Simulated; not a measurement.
# FeNi3: parallel and opposed starts

A self-consistent run ends on one state, which hangs on the start. Several orders of FeNi3 are therefore started and their energies compared.

Program: an electronic-structure code. Level of theory: LDA; plane-wave spin-polarised DFT, collinear, default PAW files, self-consistent single point. Results are calculated unless marked as measured.

### Step 1. Set-up

The structure is tetragonal, space group I4/mmm (No. 139). The conventional cell has a = 3.534 Å, b = 3.534 Å, c = 7.079 Å, α = 90.00°, β = 90.00°, γ = 90.00°. Fe has 12 Ni at 2.50 Å nearest. Nearest to Ni lie 4 Fe at 2.50 Å and 8 Ni at 2.50 Å. Nearest to Ni lie 8 Ni at 2.50 Å and 4 Fe at 2.50 Å. Farther neighbours are not listed.

### Step 2. Order 1, typed as ferro ++++

A self-consistent run from these starting moments shows which magnetic state they lead to.

All moments start parallel, the simplest order.

File input.yaml:

```yaml
crystal:
  lattice:
    - [-1.766979, 1.766979, 3.539592]
    - [1.766979, -1.766979, 3.539592]
    - [1.766979, 1.766979, -3.539592]
  atoms:
    - { symbol: Fe, position: [0.0, 0.0, 0.0], spin: 2.8 }
    - { symbol: Ni, position: [0.5, 0.5, 0.0], spin: 1.0 }
    - { symbol: Ni, position: [0.75, 0.25, 0.5], spin: 1.0 }
    - { symbol: Ni, position: [0.25, 0.75, 0.5], spin: 1.0 }
magnetization:
  spin_polarized: true
kpoints:
  mp_grid: { grid: [16, 16, 16] }
hamiltonian:
  xc: lda
scf:
  occupations: { method: fermi_dirac, width: 0.1 }
  lower_state_search: "off"
checkpoint:
  write: ground.run
  compress: false
  write_wavefunctions: false
  write_every: 100000
```

Launch:

```bash
$ dft run input.yaml --threads 4 --pin off --max-ram 8192MiB --backend cpu --events-out ev --progress --plain --runs-dir out
```

Numbers of over 12 decimals in the logs are rounded to 6 here.

Output:

```text
Engine: dft, aarch64-unknown-linux-gnu
Pseudopotentials: kind: paw
Pseudopotential: Fe, paw, valence charge 16, recommended cutoff 420 eV (normal), Fe.paw
Pseudopotential: Ni, paw, valence charge 18, recommended cutoff 420 eV (normal), Ni.paw
Functional definition: SPW92
  exchange = slater_x
  correlation = pw_c
Crystal: 4 atoms, lattice volume = 44.205 Å³
Basis set: ecut = 420 eV, 819 PW (Γ)
Bands: 46, of which v1, the nominal top of the filled ones, is band 35 counted from 1 (34 counted from 0)
Symmetry: 16 space group operations
Space group: I4/mmm (ITA 139), of the structure as read, at distance tolerance 3.5e-5 Å
Magnetic group: BNS 139.531 (UNI 1191), of the structure as read, at distance tolerance 3.5e-5 Å
k-points: 349 of 4096
Non-local potential: Fe, projectors of the file, l = 0: 3, l = 1: 2, l = 2: 3, l = 3: 1
Non-local potential: Ni, projectors of the file, l = 0: 3, l = 1: 2, l = 2: 3, l = 3: 1
PAW form: soft (Blöchl's): semilocal exchange-correlation on the pseudo side does not see the compensation charge
PAW frozen core: Fe, regenerated for the run's functional, and the local potential with it (the file was generated under x = pbe(κ = 0.804, μ = 0.219515), c = pbe(β = 0.066725))
PAW frozen core: Ni, regenerated for the run's functional, and the local potential with it (the file was generated under x = pbe(κ = 0.804, μ = 0.219515), c = pbe(β = 0.066725))
PAW one-centre angular grid: Fe, 590 points (default); XC on 64 Gauss nodes
PAW one-centre angular grid: Ni, 590 points (default); XC on 64 Gauss nodes
Initial density: superposition of atomic densities (chi_scale 0.1, normalization cell)
Starting moments: Σ|m| = 5.8 μB on 4 of 4 sites
Initial wavefunctions: pseudopotential atomic-orbital guess
Functional: x = slater, c = lda
SCF iter   1: F=—  HF=-21740.367195 eV  |F-HF|=—  |Δ(HF+E_count)|=         —  Δρ=1.05e-1 (↑4.03e-2 ↓1.05e-1)  dr2=6.78e0  dr2_m=9.93e-1  M=4.454 μB ∫|m|=4.619 μB  β_m=0.30  ethr=3.10e-3  ⟨swp⟩=4.9  Hψ=99709  notcnv=0  defer=704
preconditioner: auto → Kerker (q_TF=auto, 2.946 Å⁻¹)  [metal: Δε(μ)=0.003 eV  Ē_g=9.542 eV  σ=0.100 eV  W_gap=0.01  n_scr=14 (ndim 8)  ℏωp=34.4 eV  f_vac=0.000  D(μ)=3.74/eV (n_scr^D=36)]
spin=Collinear: Kerker preconditioning applied to the charge; magnetization (m = ρ↑ − ρ↓) channel mixes plain (no charge-response kernel on spin).
SCF iter   2: F=—  HF=-21740.670501 eV  |F-HF|=—  |Δ(HF+E_count)|=   3.03e-1  Δρ=1.20e-1 (↑4.71e-2 ↓1.20e-1)  dr2=1.09e1  dr2_m=6.05e-1  M=4.607 μB ∫|m|=4.800 μB  β_m=0.30  ethr=3.10e-3  ⟨swp⟩=2.9  Hψ=58613  notcnv=0  defer=1732
SCF iter   3: F=—  HF=-21740.185889 eV  |F-HF|=—  |Δ(HF+E_count)|=   4.85e-1  Δρ=5.64e-2 (↑1.10e-2 ↓5.64e-2)  dr2=1.11e0  dr2_m=4.13e-1  M=4.523 μB ∫|m|=4.766 μB  β_m=0.30  ethr=3.10e-3  ⟨swp⟩=3.0  Hψ=48442  notcnv=0  defer=1731
SCF iter   4: F=—  HF=-21740.176186 eV  |F-HF|=—  |Δ(HF+E_count)|=   9.70e-3  Δρ=3.48e-2 (↑8.54e-3 ↓3.48e-2)  dr2=3.59e-1  dr2_m=1.79e-1  M=4.525 μB ∫|m|=4.791 μB  β_m=0.30  ethr=1.58e-3  ⟨swp⟩=1.9  Hψ=39666  notcnv=0  defer=1727
SCF iter   5: F=—  HF=-21740.179609 eV  |F-HF|=—  |Δ(HF+E_count)|=   3.42e-3  Δρ=2.34e-2 (↑7.04e-3 ↓2.34e-2)  dr2=1.58e-1  dr2_m=8.50e-2  M=4.509 μB ∫|m|=4.793 μB  β_m=0.30  ethr=5.12e-4  ⟨swp⟩=2.0  Hψ=33911  notcnv=0  defer=1737
SCF iter   6: F=—  HF=-21740.182620 eV  |F-HF|=—  |Δ(HF+E_count)|=   3.01e-3  Δρ=1.14e-2 (↑1.14e-2 ↓8.18e-3)  dr2=1.34e-1  dr2_m=5.00e-3  M=4.516 μB ∫|m|=4.812 μB  β_m=0.30  ethr=2.26e-4  ⟨swp⟩=2.2  Hψ=39071  notcnv=0  defer=1737
SCF iter   7: F=—  HF=-21740.183684 eV  |F-HF|=—  |Δ(HF+E_count)|=   1.06e-3  Δρ=9.12e-3 (↑9.12e-3 ↓2.82e-3)  dr2=4.50e-2  dr2_m=7.03e-3  M=4.506 μB ∫|m|=4.814 μB  β_m=0.30  ethr=1.92e-4  ⟨swp⟩=1.4  Hψ=31634  notcnv=0  defer=1735
SCF iter   8: F=—  HF=-21740.183679 eV  |F-HF|=—  |Δ(HF+E_count)|=   4.62e-6  Δρ=5.85e-3 (↑5.85e-3 ↓5.11e-3)  dr2=3.26e-4  dr2_m=1.21e-2  M=4.499 μB ∫|m|=4.817 μB  β_m=0.30  ethr=6.43e-5  ⟨swp⟩=1.0  Hψ=30369  notcnv=0  defer=1735
SCF iter   9: F=—  HF=-21740.185237 eV  |F-HF|=—  |Δ(HF+E_count)|=   1.56e-3  Δρ=4.68e-3 (↑4.68e-3 ↓4.36e-3)  dr2=1.11e-4  dr2_m=8.23e-3  M=4.494 μB ∫|m|=4.819 μB  β_m=0.30  ethr=4.65e-7  ⟨swp⟩=2.0  Hψ=44670  notcnv=0  defer=1735
SCF iter  10: F=—  HF=-21740.186384 eV  |F-HF|=—  |Δ(HF+E_count)|=   1.15e-3  Δρ=4.15e-3 (↑3.60e-3 ↓4.15e-3)  dr2=2.00e-4  dr2_m=6.07e-3  M=4.491 μB ∫|m|=4.821 μB  β_m=0.30  ethr=1.59e-7  ⟨swp⟩=2.0  Hψ=54236  notcnv=0  defer=1735
[...]
spin-set hold released at iteration 10 (site moments contracting): the magnetisation degrees of freedom join the quasi-Newton model from the next iteration; the mixer history was flushed
[...]
SCF iter  13: F=—  HF=-21740.187845 eV  |F-HF|=—  |Δ(HF+E_count)|=   2.38e-3  Δρ=1.65e-3 (↑1.65e-3 ↓1.32e-3)  dr2=3.43e-5  dr2_m=8.89e-4  M=4.482 μB ∫|m|=4.822 μB  β_m=0.56  ethr=1.59e-7  ⟨swp⟩=2.3  Hψ=59185  notcnv=0  defer=1736
SCF iter  14: F=—  HF=-21740.188058 eV  |F-HF|=—  |Δ(HF+E_count)|=   2.13e-4  Δρ=4.82e-4 (↑2.68e-4 ↓4.82e-4)  dr2=1.49e-4  dr2_m=1.00e-5  M=4.477 μB ∫|m|=4.821 μB  β_m=0.56  ethr=4.90e-8  ⟨swp⟩=2.0  Hψ=54898  notcnv=0  defer=1735
SCF iter  15: F=—  HF=-21740.188063 eV  |F-HF|=—  |Δ(HF+E_count)|=   4.69e-6  Δρ=5.81e-4 (↑1.89e-4 ↓5.81e-4)  dr2=1.97e-4  dr2_m=1.70e-5  M=4.476 μB ∫|m|=4.820 μB  β_m=0.43  ethr=4.90e-8  ⟨swp⟩=2.0  Hψ=52031  notcnv=0  defer=1735
SCF iter  16: F=—  HF=-21740.188053 eV  |F-HF|=—  |Δ(HF+E_count)|=   9.63e-6  Δρ=1.54e-4 (↑9.84e-5 ↓1.54e-4)  dr2=1.96e-5  dr2_m=8.14e-7  M=4.477 μB ∫|m|=4.820 μB  β_m=0.46  ethr=4.90e-8  ⟨swp⟩=2.0  Hψ=40449  notcnv=0  defer=1735
SCF iter  17: F=—  HF=-21740.188052 eV  |F-HF|=—  |Δ(HF+E_count)|=   9.06e-7  Δρ=8.57e-5 (↑5.85e-5 ↓8.57e-5)  dr2=5.33e-6  dr2_m=5.62e-7  M=4.476 μB ∫|m|=4.819 μB  β_m=0.55  ethr=2.80e-8  ⟨swp⟩=1.0  Hψ=30397  notcnv=0  defer=1735
SCF iter  18: F=—  HF=-21740.188052 eV  |F-HF|=—  |Δ(HF+E_count)|=   2.22e-7  Δρ=6.65e-5 (↑2.38e-5 ↓6.65e-5)  dr2=3.09e-6  dr2_m=2.97e-7  M=4.476 μB ∫|m|=4.819 μB  β_m=0.78  ethr=7.61e-9  ⟨swp⟩=1.0  Hψ=30400  notcnv=0  defer=1735
SCF iter  19: F=—  HF=-21740.188052 eV  |F-HF|=—  |Δ(HF+E_count)|=   1.26e-7  Δρ=8.04e-5 (↑2.58e-5 ↓8.04e-5)  dr2=4.57e-6  dr2_m=3.42e-7  M=4.476 μB ∫|m|=4.819 μB  β_m=0.79  ethr=4.42e-9  ⟨swp⟩=1.0  Hψ=30364  notcnv=0  defer=1735
iter 20 met the thresholds in force, and the SCF goes on: an eigenvalue changes by 0.55 meV, over its tolerance of 0.50 meV (output.eigenvalues, Limitations)
SCF iter  20: F=-21740.188052 eV  HF=-21740.188052 eV  |F-HF|=1.20e-8  |Δ(HF+E_count)|=   2.20e-7  Δρ=4.52e-6 (↑1.98e-6 ↓4.52e-6)  dr2=1.11e-8  dr2_m=1.80e-9  M=4.476 μB ∫|m|=4.819 μB  β_m=0.89  ethr=1.43e-10  ⟨swp⟩=2.0  Hψ=74715  notcnv=0
SCF iter  21: F=-21740.188052 eV  HF=-21740.188052 eV  |F-HF|=3.04e-9  |Δ(HF+E_count)|=  4.18e-10  Δρ=2.38e-6 (↑4.55e-7 ↓2.38e-6)  dr2=3.52e-9  dr2_m=3.98e-10  M=4.476 μB ∫|m|=4.819 μB  ethr=1.59e-11  ⟨swp⟩=1.1  Hψ=67620  notcnv=0
SCF 1 converged in 21 iterations: F = -21740.188052 eV  dr2 = 3.52e-9
  greatest PAW one-centre occupation: 1.003 electrons in one spin orbital (limit 2), on the Fe atom at site 0 (counted from 0), in its partial waves of l = 1
SCF converged after 21 iterations
an eigenvalue changed by more than its tolerance at an iteration that met the thresholds in force, so the SCF went on 1 time: the last check found none over its tolerance
Magnetization: 4.4761 μB (37.2380 up, 32.7620 down)
Absolute magnetization: 4.8215 μB (∫|ρ↑−ρ↓|, with the PAW one-centre terms)
Spin contamination: 0.1058 ħ² per cell (⟨S²⟩ above its minimum at these occupations)
Per-site moments (μB) at R_I (Å): [(2.727778, 1.030790), (0.600145, 1.030790), (0.620948, 1.030790), (0.620948, 1.030790)]
Free energy (F): -21740.188052 eV
Harris-Foulkes:  -21740.188052 eV  (|F-HF|=3.04e-9)
Internal energy: -21740.051194 eV  (E = F + TS)
E sigma→0 (E₀):  -21740.119623 eV
Entropy (-TS):   -0.136858 eV (-34.215 meV/atom)
Fermi energy:    17.832764 eV
--- Per-component energies (eV) ---
  E_band       = -1084.177493
  E_kinetic    = 1197.812013
  E_local      = -12458.439882  (includes V_loc(G=0)·N_el)
  E_nonlocal   = 2138.529816
  E_hartree    = 5195.556038
  E_xc         = -370.504053
  E_vxc        = -479.586997  (∫ρ·V_xc dr)
  E_paw        = -5994.221592  (= ΣΔE_a)
  E_vpaw       = -1873.606808  (= ΣTr[D̂ρ^β])
  E_aug_tail   = 0.001881  (compensation charges beyond the density's cutoff)
  E_ewald      = -11450.489312
  E_core_change = 1.703897  (= ΣΔE_core)
  E_smearing   = -0.136858  (= −TS)
  E_closure    = -0.000000  (closes the sum)
  Σ components = -21740.188052   (vs F -21740.188052, Δ=0.00e0)
```

Wall time 34 s (4 threads of Arm Neoverse V2, shared host); peak memory 1.1 GiB; 2.2 min of CPU time.

The column dr2 measures how far the density is from self-consistency, as an energy; F and HF (Harris–Foulkes) agree once it is small.

Site moment by atom:

| atom | site moment (μB) |
| --- | --- |
| Fe1 | 2.73 |
| Ni2 | 0.60 |
| Ni3 | 0.62 |
| Ni4 | 0.62 |

The run ends ferromagnetic, with moments up to 2.73 μB.

### Step 3. Run 2 (ferri +−−−)

Opposed moments come next; the k mesh has the same density, so that energies compare.

input.yaml, the sections that differ from step 2:

```yaml
crystal:
  lattice:
    - [-1.766979, 1.766979, 3.539592]
    - [1.766979, -1.766979, 3.539592]
    - [1.766979, 1.766979, -3.539592]
  atoms:
    - { symbol: Fe, position: [0.0, 0.0, 0.0], spin: 2.8 }
    - { symbol: Ni, position: [0.5, 0.5, 0.0], spin: -1.0 }
    - { symbol: Ni, position: [0.75, 0.25, 0.5], spin: -1.0 }
    - { symbol: Ni, position: [0.25, 0.75, 0.5], spin: -1.0 }
# magnetization, kpoints, hamiltonian, scf, checkpoint: as in step 2
```

Output:

```text
[...]
Crystal: 4 atoms, lattice volume = 44.205 Å³
Basis set: ecut = 420 eV, 819 PW (Γ)
Bands: 46, of which v1, the nominal top of the filled ones, is band 35 counted from 1 (34 counted from 0)
[... 1 set-up line as in the run before ...]
[...]
k-points: 349 of 4096
[...]
Starting moments: Σ|m| = 5.8 μB on 4 of 4 sites
[...]
SCF iter   1: F=—  HF=-21739.957660 eV  |F-HF|=—  |Δ(HF+E_count)|=         —  Δρ=1.41e-1 (↑1.41e-1 ↓1.04e-1)  dr2=1.07e1  dr2_m=3.82e0  M=2.551 μB ∫|m|=3.597 μB  β_m=0.30  ethr=3.10e-3  ⟨swp⟩=4.7  Hψ=100070  notcnv=0  defer=888
[...]
SCF iter  22: F=-21740.188052 eV  HF=-21740.188052 eV  |F-HF|=1.51e-8  |Δ(HF+E_count)|=   6.50e-8  Δρ=4.85e-6 (↑2.09e-6 ↓4.85e-6)  dr2=1.48e-8  dr2_m=1.87e-9  M=4.476 μB ∫|m|=4.819 μB  ethr=1.43e-10  ⟨swp⟩=2.0  Hψ=87876  notcnv=0
SCF 1 converged in 22 iterations: F = -21740.188052 eV  dr2 = 1.48e-8
[...]
SCF converged after 22 iterations
Magnetization: 4.4760 μB (37.2380 up, 32.7620 down)
Absolute magnetization: 4.8215 μB (∫|ρ↑−ρ↓|, with the PAW one-centre terms)
[...]
Per-site moments (μB) at R_I (Å): [(2.727801, 1.030790), (0.600127, 1.030790), (0.620936, 1.030790), (0.620936, 1.030790)]
Free energy (F): -21740.188052 eV
[...]
Internal energy: -21740.051196 eV  (E = F + TS)
E sigma→0 (E₀):  -21740.119624 eV
Entropy (-TS):   -0.136856 eV (-34.214 meV/atom)
Fermi energy:    17.832745 eV
[...]
```

Run time: 34 s. Hardware: 4 threads; peak memory 1.1 GiB.

Site moment by atom:

| atom | site moment (μB) |
| --- | --- |
| Fe1 | 2.73 |
| Ni2 | 0.60 |
| Ni3 | 0.62 |
| Ni4 | 0.62 |

The run ends ferromagnetic, with moments up to 2.73 μB; some typed moments turned over.

### Step 4. Order 3, typed as antiferro q=(0,0,1/2) +−+−+−+−

Wavevectors q are in fractions of the reciprocal vectors of the first cell as typed.

This order needs a doubled cell of 8 atoms.

input.yaml, the sections that differ from step 3:

```yaml
crystal:
  lattice:
    - [-1.766979, 1.766979, 3.539592]
    - [1.766979, -1.766979, 3.539592]
    - [3.533958, 3.533958, -7.079184]
  atoms:
    - { symbol: Fe, position: [0.0, 0.0, 0.0], spin: 2.8 }
    - { symbol: Fe, position: [0.0, 0.0, 0.5], spin: -2.8 }
    - { symbol: Ni, position: [0.5, 0.5, 0.0], spin: 1.0 }
    - { symbol: Ni, position: [0.5, 0.5, 0.5], spin: -1.0 }
    - { symbol: Ni, position: [0.75, 0.25, 0.25], spin: 1.0 }
    - { symbol: Ni, position: [0.75, 0.25, 0.75], spin: -1.0 }
    - { symbol: Ni, position: [0.25, 0.75, 0.25], spin: 1.0 }
    - { symbol: Ni, position: [0.25, 0.75, 0.75], spin: -1.0 }
kpoints:
  mp_grid: { grid: [16, 16, 8] }
# magnetization, hamiltonian, scf, checkpoint: as in step 3
```

Output:

```text
[...]
Crystal: 8 atoms, lattice volume = 88.411 Å³
Basis set: ecut = 420 eV, 1711 PW (Γ)
Bands: 91, of which v1, the nominal top of the filled ones, is band 70 counted from 1 (69 counted from 0)
Symmetry: 4 space group operations
[...]
k-points: 333 of 2048 (time reversal used)
[...]
Starting moments: Σ|m| = 11.6 μB on 8 of 8 sites
[...]
Per-site moments (μB) at R_I (Å): [(2.624860, 1.030790), (-2.624860, 1.030790), (0.153388, 1.030790), (-0.153388, 1.030790), (2.4184177735254182e-5, 1.030790), (-2.4184177735375612e-5, 1.030790), (2.4184177735014722e-5, 1.030790), (-2.418417773516412e-5, 1.030790)]
Free energy (F): -43479.867302 eV
[...]
Internal energy: -43479.457608 eV  (E = F + TS)
E sigma→0 (E₀):  -43479.662455 eV
Entropy (-TS):   -0.409694 eV (-51.212 meV/atom)
Fermi energy:    17.806306 eV
[...]
[key lines of the parts left out:]
SCF converged after 23 iterations
Magnetization: 0.0000 μB (70.0000 up, 70.0000 down)
```

The job ended after 2.5 min (4 threads; peak memory 2.7 GiB; 10 min of CPU time).

Site moment by atom:

| atom | site moment (μB) |
| --- | --- |
| Fe1 | 2.62 |
| Fe2 | -2.62 |
| Ni3 | 0.15 |
| Ni4 | -0.15 |
| Ni5 | 0.00 |
| Ni6 | 0.00 |
| Ni7 | 0.00 |
| Ni8 | 0.00 |

The run ends antiferromagnetic, with moments up to 2.62 μB; some typed moments fell under 0.15 μB, 63.6 meV an atom above the first run in free energy.

### Step 5. Start 4: antiferro q=(1/2,1/2,1/2) +−−++−−+

The density is converged from the given moments; the state reached depends on that start.

The cell is doubled to 8 atoms to hold this order.

This run holds the same structure in another cell (a 4.333 → 8.666 Å, b 4.333 → 7.079 Å, c 8.666 → 3.534 Å, α 131.9 → 90.0°, β 131.9 → 65.9°, γ 70.4 → 35.2°).

input.yaml, the sections that differ from step 4:

```yaml
crystal:
  lattice:
    - [-3.533958, 3.533958, 7.079184]
    - [0.0, 0.0, 7.079184]
    - [0.0, 3.533958, 0.0]
  atoms:
    - { symbol: Fe, position: [0.0, 0.0, 0.0], spin: 2.8 }
    - { symbol: Fe, position: [0.5, 0.0, 0.0], spin: -2.8 }
    - { symbol: Ni, position: [0.0, 0.5, 0.0], spin: -1.0 }
    - { symbol: Ni, position: [0.5, 0.5, 0.0], spin: 1.0 }
    - { symbol: Ni, position: [0.0, 0.25, 0.5], spin: 1.0 }
    - { symbol: Ni, position: [0.5, 0.25, 0.5], spin: -1.0 }
    - { symbol: Ni, position: [0.5, 0.75, 0.5], spin: -1.0 }
    - { symbol: Ni, position: [0.0, 0.75, 0.5], spin: 1.0 }
kpoints:
  mp_grid: { grid: [8, 16, 16] }
# magnetization, hamiltonian, scf, checkpoint: as in step 4
```

Output:

```text
[...]
Per-site moments (μB) at R_I (Å): [(2.683440, 1.030790), (-2.683440, 1.030790), (-0.546694, 1.030790), (0.546694, 1.030790), (5.696082210978495e-7, 1.030790), (-5.696082211220336e-7, 1.030790), (-5.696082212237889e-7, 1.030790), (5.696082211590161e-7, 1.030790)]
Free energy (F): -43480.093312 eV
[...]
Internal energy: -43479.736320 eV  (E = F + TS)
E sigma→0 (E₀):  -43479.914816 eV
Entropy (-TS):   -0.356993 eV (-44.624 meV/atom)
Fermi energy:    17.813865 eV
[...]
[key lines of the parts left out:]
SCF converged after 23 iterations
Magnetization: 0.0000 μB (70.0000 up, 70.0000 down)
```

Elapsed: 84 s, on 4 threads; peak memory 2.9 GiB.

The run ends antiferromagnetic, with moments up to 2.68 μB; some typed moments fell under 0.15 μB, 35.3 meV an atom above the first run in free energy.

### Step 6. Start 5: antiferro q=(1/2,1/2,1/2) +−−++−+−

This order needs a doubled cell of 8 atoms.

Changes to input.yaml since step 5:

```diff
@@ -12,4 +12,4 @@
     - { symbol: Ni, position: [0.5, 0.25, 0.5], spin: -1.0 }
-    - { symbol: Ni, position: [0.5, 0.75, 0.5], spin: -1.0 }
-    - { symbol: Ni, position: [0.0, 0.75, 0.5], spin: 1.0 }
+    - { symbol: Ni, position: [0.5, 0.75, 0.5], spin: 1.0 }
+    - { symbol: Ni, position: [0.0, 0.75, 0.5], spin: -1.0 }
 magnetization:
```

Output:

```text
[...]
Crystal: 8 atoms, lattice volume = 88.411 Å³
Basis set: ecut = 420 eV, 1699 PW (Γ), FFT grids on a1−a2−a3, a2, a3
Bands: 91, of which v1, the nominal top of the filled ones, is band 70 counted from 1 (69 counted from 0)
Symmetry: 8 space group operations
[...]
k-points: 205 of 2048 (time reversal used)
[...]
Per-site moments (μB) at R_I (Å): [(2.683448, 1.030790), (-2.683448, 1.030790), (-0.546688, 1.030790), (0.546688, 1.030790), (1.3138701659416214e-6, 1.030790), (-1.3138701660071153e-6, 1.030790), (1.3138701659828254e-6, 1.030790), (-1.3138701661253706e-6, 1.030790)]
Free energy (F): -43480.093312 eV
[...]
Internal energy: -43479.736322 eV  (E = F + TS)
E sigma→0 (E₀):  -43479.914817 eV
Entropy (-TS):   -0.356990 eV (-44.624 meV/atom)
Fermi energy:    17.813851 eV
[...]
[key lines of the parts left out:]
SCF converged after 23 iterations
Magnetization: 0.0000 μB (70.0000 up, 70.0000 down)
```

Wall time 81 s (4 threads); peak memory 1.8 GiB.

The run ends antiferromagnetic, with moments up to 2.68 μB; some typed moments fell under 0.15 μB, 35.3 meV an atom above the first run in free energy.

### Step 7. Energies of the orders

Lowest of the starts tried; no proof of the ground state; «order kept» is no where a typed moment turned over or fell under 0.15 μB. Ranking, by row:

| typed order | final state | order kept | energy over the lowest (meV an atom) | energy (meV a magnetic atom) | largest moment (μB) | net moment (μB a cell) | atoms |
| --- | --- | --- | --- | --- | --- | --- | --- |
| ferro ++++ | ferromagnetic | yes | 0 | 0 | 2.728 | 4.476 | 4 |
| ferri +--- | ferromagnetic | no | 0 | 0 | 2.728 | 4.476 | 4 |
| antiferro q=(1/2,1/2,1/2) +--++--+ | antiferromagnetic | no | 35.35 | 35.35 | 2.683 | 0 | 8 |
| antiferro q=(1/2,1/2,1/2) +--++-+- | antiferromagnetic | no | 35.35 | 35.35 | 2.683 | 0 | 8 |
| antiferro q=(0,0,1/2) +-+-+-+- | antiferromagnetic | no | 63.6 | 63.6 | 2.625 | 0 | 8 |

### Step 8. Outcome

```
lowest state found                : ferromagnetic (typed ferro ++++)
largest site moment in that state : 2.73 μB
net moment a cell in that state   : 4.48 μB
next state                        : antiferromagnetic, 35.3 meV a magnetic atom higher
```

In words: Of the runs that finished, the ferromagnetic state from the start «ferro ++++» lies lowest, with moments up to 2.73 μB, 35 meV a magnetic atom below the next, an antiferromagnetic state. 4 of 5 starts lost or turned typed moments, so their energies belong to the state reached, not the one typed.

What this leaves open: Only free energies at a smearing of 0.1 eV are compared; with states at the Fermi level the differences shift at zero width. Only 3 distinct end states were reached, which is no proof of the ground state: further patterns and wavevectors are not in the ranking. The cell is a computed entry of a database, at its computed volume; whether it is the phase that this substance takes at low temperature was not checked, so the results belong to this structure alone. The program's own search for lower states was off in the run that this rests on.

[Logs and program files are shortened in this print: banners, set-up blocks, solver, clock and traceback lines can be left out without a mark of their own.]

[Logs are printed without paths, hosts, clocks, repeated set-up lines and the standing remarks that a program may print on its own settings, such as how far it seeks lower states.]

[Hosts, paths, dates, database ids (printed as entryN), source tags and the programs' standing remarks are cut or masked in the printed files.]

[Where a cell is said to come from a database of computed structures, the database is the Materials Project.]
